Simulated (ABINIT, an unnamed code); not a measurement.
# PbS (R3m): G0W0 with ABINIT, start to end

Aim: the G0W0 gap of PbS (R3m) on LDA, step by step.

Method: LDA and many-body steps on it, plane waves, in ABINIT 10.8.3.

## Step 1: The starting structure

The structure is trigonal, space group R3m (No. 160). The conventional cell has a = 4.225 Å, b = 4.225 Å, c = 10.356 Å, α = 90.00°, β = 90.00°, γ = 120.00°. Nearest to Pb lie 6 S at 2.96 to 3.02 Å. Nearest to S lie 6 Pb at 2.96 to 3.02 Å. Farther neighbours and most contacts between anions are not listed.

The cell and positions are those that the Materials Project relaxed with its own functionals (PBE, PBE+U or r2SCAN), kept fixed. This is not the form that PbS usually takes at ambient conditions. Spin-orbit coupling is left out unless a step names it.

## Step 2: Ground state

This step: ABINIT 10.8.3; DFT, LDA, plane waves, norm-conserving pseudopotentials.

The ground-state density comes first.

run.abi reads:

```
acell 3*1.0 Angstrom
rprim 
  2.112661705785 1.219745804520 3.451916251808
  -2.112661705785 1.219745804520 3.451916251808
  0.000000000000 -2.439491609106 3.451916251784
ntypat 2
znucl 82 16
natom 2
typat 1 2
xred 
  0.980565780000 0.980565780000 0.980565780000
  0.475035550000 0.475035550000 0.475035550000
pp_dirpath "pseudos"
pseudos "Pb.upf, S.upf"
ecut 32
ngkpt 6 6 6
nshiftk 1
shiftk 0 0 0
kptopt 1
chksymbreak 0
nband 19
occopt 1
tolvrs 1e-10
nstep 60
prtwf 0
optforces 0
optstress 0
indata_prefix "in"
outdata_prefix "out"
tmpdata_prefix "tmp"
```

The run is started by

```console
$ OMP_NUM_THREADS=1 mpirun -n 4 abinit run.abi > log
```

Numbers of over 12 decimals in the logs are rounded to 6 here.

The program printed:

```text
.Version 10.8.3 of ABINIT. v10.8.2 released Aug 2026.

 Symmetries : space group R3 m (#160); Bravais hR (rhombohedral)
================================================================================
 Values of the parameters that define the memory need of the present run
     intxc =       0    ionmov =       0      iscf =       7    lmnmax =       6
     lnmax =       6     mgfft =      45  mpssoang =       3    mqgrid =    3001
     natom =       2  nloc_mem =       1    nspden =       1   nspinor =       1
    nsppol =       1      nsym =       6    n1xccc =    2501    ntypat =       2
    occopt =       1   xclevel =       1
-    mband =          19        mffmem =           1         mkmem =           8
       mpw =        3136          nfft =       91125          nkpt =          32
================================================================================
  Rough estimation (10% accuracy) of disk space for files :
================================================================================

--------------------------------------------------------------------------------
------------- Echo of variables that govern the present computation ------------
--------------------------------------------------------------------------------
 -outvars: echo values of preprocessed input variables --------
            acell      1.8897261259E+00  1.8897261259E+00  1.8897261259E+00 Bohr

      chksymbreak           0
             ecut      3.20000000E+01 Hartree
-          fftalg         312

              ixc       -1012
              kpt      0.00000000E+00  0.00000000E+00  0.00000000E+00
                       1.66666667E-01  0.00000000E+00  0.00000000E+00
                       3.33333333E-01  0.00000000E+00  0.00000000E+00
                       5.00000000E-01  0.00000000E+00  0.00000000E+00
                       1.66666667E-01  1.66666667E-01  0.00000000E+00
                       3.33333333E-01  1.66666667E-01  0.00000000E+00
                       5.00000000E-01  1.66666667E-01  0.00000000E+00
                      -3.33333333E-01  1.66666667E-01  0.00000000E+00
                      -1.66666667E-01  1.66666667E-01  0.00000000E+00
   [... 21 further rows ...]
                      -3.33333333E-01  5.00000000E-01  3.33333333E-01
                       5.00000000E-01  5.00000000E-01  5.00000000E-01
         kptrlatt        6    0    0      0    6    0      0    0    6
          kptrlen      4.79082242E+01
P           mkmem           8
            natom           2
            nband          19
            ngfft          45      45      45
             nkpt          32
            nstep          60
             nsym           6
           ntypat           2
              occ      2.000000  2.000000  2.000000  2.000000  2.000000  2.000000
                       2.000000  2.000000  2.000000  2.000000  2.000000  2.000000
                       2.000000  2.000000  0.000000  0.000000  0.000000  0.000000
                       0.000000
        optforces           0
        optstress           0
            prtwf           0
            rprim      2.1126617058E+00  1.2197458045E+00  3.4519162518E+00
[...]
spgroup         160

           tolvrs      1.00000000E-10

             xred      9.8056578000E-01  9.8056578000E-01  9.8056578000E-01
[...]
znucl       82.00000   16.00000

================================================================================

 chkinp: Checking input parameters for consistency.

================================================================================
== DATASET  1 ==================================================================
-   mpi_nproc: 4, omp_nthreads: 1 (-1 if OMP is not activated)

--- !DatasetInfo
iteration_state: {dtset: 1, }
dimensions: {natom: 2, nkpt: 32, mband: 19, nsppol: 1, nspinor: 1, nspden: 1, mpw: 3136, }
cutoff_energies: {ecut:  32.0, pawecutdg:  -1.0, }
electrons: {nelect:   2.80000000E+01, charge:   0.00000000E+00, occopt:   1.00000000E+00, tsmear:   1.00000000E-02, }

 Real(R)+Recip(G) space primitive vectors, cartesian coordinates (Bohr,Bohr^-1):
 R(1)=  3.9923520  2.3049855  6.5231763  G(1)=  0.1252395  0.0723070  0.0510999
 R(2)= -3.9923520  2.3049855  6.5231763  G(2)= -0.1252395  0.0723070  0.0510999
 R(3)=  0.0000000 -4.6099710  6.5231763  G(3)=  0.0000000 -0.1446141  0.0510999
 Unit cell volume ucvol=  3.6016988E+02 bohr^3
 Angles (23,13,12)=  5.99750259E+01  5.99750259E+01  5.99750259E+01 degrees

 getcut: wavevector=  0.0000  0.0000  0.0000  ngfft=  45  45  45
         ecut(hartree)=     32.000   => boxcut(ratio)=   2.16317

--- Pseudopotential description ------------------------------------------------
- Pb Generated using ONCVPSP code by D. R. Hamann
- 82.00000  22.00000  180309                  znucl, zion, pspdat
12 -1012 2 -1 1638                            pspcod,pspxc,lmax,lloc,mmax
     nproj     2     2     2
  pspatm : epsatm=   27.30978712
         --- l  ekb(1:nproj) -->
[...]
pspatm: atomic psp has been read  and splines computed

- S Generated using ONCVPSP code by D. R. Hamann
- 16.00000   6.00000  180309                  znucl, zion, pspdat
12 -1012 2 -1 1132                            pspcod,pspxc,lmax,lloc,mmax
     nproj     2     2     2
  pspatm : epsatm=    8.64647033
         --- l  ekb(1:nproj) -->
[...]
pspatm: atomic psp has been read  and splines computed

   1.00677521E+03                                ecore*ucvol(ha*bohr**3)
--------------------------------------------------------------------------------

_setup2: Arith. and geom. avg. npw (full set) are    3112.681    3112.658

================================================================================

--- !BeginCycle
iteration_state: {dtset: 1, }
solver: {iscf: 7, nstep: 60, nline: 4, wfoptalg: 0, }
tolerances: {tolvrs: 1.00E-10, }

     iter   Etot(hartree)      deltaE(h)  residm     vres2
 ETOT  1  -220.66236600261    -2.207E+02 1.067E-01 2.529E+02
 ETOT  2  -220.79484325081    -1.325E-01 1.755E-02 7.914E+01
 ETOT  3  -220.80636589339    -1.152E-02 4.765E-03 5.572E-01
 ETOT  4  -220.80639863197    -3.274E-05 3.176E-03 1.220E-01
 ETOT  5  -220.80642097831    -2.235E-05 1.605E-03 2.351E-03
 ETOT  6  -220.80642150466    -5.264E-07 9.001E-04 8.564E-05
 ETOT  7  -220.80642151456    -9.904E-09 4.759E-04 1.096E-05
 ETOT  8  -220.80642151640    -1.840E-09 2.284E-04 1.542E-07
 ETOT  9  -220.80642151642    -1.938E-11 1.101E-04 1.350E-08
 ETOT 10  -220.80642151642    -5.400E-13 1.205E-04 9.614E-11

 At SCF step   10       vres2   =  9.61E-11 < tolvrs=  1.00E-10 =>converged.

--- !ResultsGS
iteration_state: {dtset: 1, }
comment   : Summary of ground state results
lattice_vectors:
- [  3.9923520,   2.3049855,   6.5231763, ]
- [ -3.9923520,   2.3049855,   6.5231763, ]
- [  0.0000000,  -4.6099710,   6.5231763, ]
lattice_lengths: [   7.98772,    7.98772,    7.98772, ]
lattice_angles: [ 59.975,  59.975,  59.975, ] # degrees, (23, 13, 12)
lattice_volume:   3.6016988E+02
convergence: {deltae: -5.400E-13, res2:  9.614E-11, residm:  1.205E-04, diffor:  0.000E+00, }
etotal    :  -2.20806422E+02
entropy   :   0.00000000E+00
fermie    :   2.36618402E-01
cartesian_stress_tensor: null
pressure_GPa: null
xred      :
- [  9.8057E-01,   9.8057E-01,   9.8057E-01, Pb]
- [  4.7504E-01,   4.7504E-01,   4.7504E-01,  S]
cartesian_forces: null
force_length_stats: {min: null, max: null, mean: null, }

 Integrated electronic density in atomic spheres:
 ------------------------------------------------
 Atom  Sphere_radius  Integrated_density
    1        2.00000         17.99269591
    2        2.00000          3.83133527
================================================================================

 ----iterations are completed or convergence reached----

 Mean square residual over all n,k,spin=   65.282E-08; max=  12.055E-05
 reduced coordinates (array xred) for    2 atoms
       0.980565780000      0.980565780000      0.980565780000
       0.475035550000      0.475035550000      0.475035550000
 rms dE/dt=  0.0000E+00; max dE/dt=  0.0000E+00; dE/dt below (all hartree)
    1       0.000000000000      0.000000000000      0.000000000000
    2       0.000000000000      0.000000000000      0.000000000000

 cartesian coordinates (angstrom) at end:
    1     -0.000000    -6.472e-11    10.154493
    2      0.000000    -3.135e-11     4.919349
 length scales=  1.889726125908  1.889726125908  1.889726125908 bohr
              =  1.000000000000  1.000000000000  1.000000000000 angstroms
 prteigrs : about to open file out_EIG
 Fermi (or HOMO) energy (hartree) =   0.23662   Average Vxc (hartree)=  -0.37679
 Eigenvalues (hartree) for nkpt=  32  k points:
 kpt#   1, nband= 19, wtk=  0.00463, kpt=  0.0000  0.0000  0.0000 (reduced coord)
  -4.89718   -2.74943   -2.74943   -2.74943   -0.37509   -0.37509   -0.37509   -0.37478
  -0.37478   -0.25324    0.01172    0.16330    0.16330    0.16343    0.42096    0.42185
   0.42185    0.48477    0.48512
 prteigrs : prtvol=0 or 1, do not print more k-points.

--- !EnergyTerms
iteration_state     : {dtset: 1, }
comment             : Components of total free energy in Hartree
kinetic             :  6.26708288827932E+01
hartree             :  6.52524641291294E+01
xc                  : -3.68373935874493E+01
Ewald energy        : -1.18273651602398E+02
psp_core            :  2.79527870815914E+00
local_psp           : -2.11416245464471E+02
non_local_psp       :  1.50022974178126E+01
total_energy        : -2.20806421516423E+02
total_energy_eV     : -6.00844882147628E+03
band_energy         : -2.96790941667836E+01

== END DATASET(S) ==============================================================
================================================================================

 -outvars: echo values of variables after computation  --------
           etotal     -2.2080642152E+02
            nband          19
             nkpt          32
          spgroup         160
 [... the other variables as echoed above ...]

 Calculation completed.
```

Run time: 54 s. Hardware: 4 MPI ranks of AMD EPYC 7571, shared host; peak memory 0.37 GiB; 3.6 min of CPU time.

This step gave:

| Item | Value |
| --- | --- |
| total energy | -6008.4488 eV |
| gap | 0.3282 eV |
| k of the valence top | 0.5, 0, 0 |
| k of the conduction bottom | 0.5, 0, 0 |
| least direct gap | 0.3282 eV |

The gap is direct, at (0.500, 0.000, 0.000).

[end of part 1 of 3]

[Paths, hosts, dates, memory and timing lines, banners, echoed tables and standing remarks are left out of the program output.]

[Logs are printed without paths, hosts, clocks, repeated set-up lines and the standing remarks that a program may print on its own settings, such as how far it seeks lower states.]

[Runs of the session that timed out or met a known fault of the program may be left out.]

[Hosts, paths, dates, database ids (printed as entryN), source tags and the programs' standing remarks are cut or masked in the printed files.]

[G0W0 gaps are taken among the corrected bands and points alone; a level outside them can change the order at an edge.]

[Where the unnamed code stands beside ABINIT at settings called matched, ABINIT's density can come from a denser mesh and the files from another edition; pairs whose starting gaps differed by over 0.03 eV were left out, so agreement reads better than it is.]
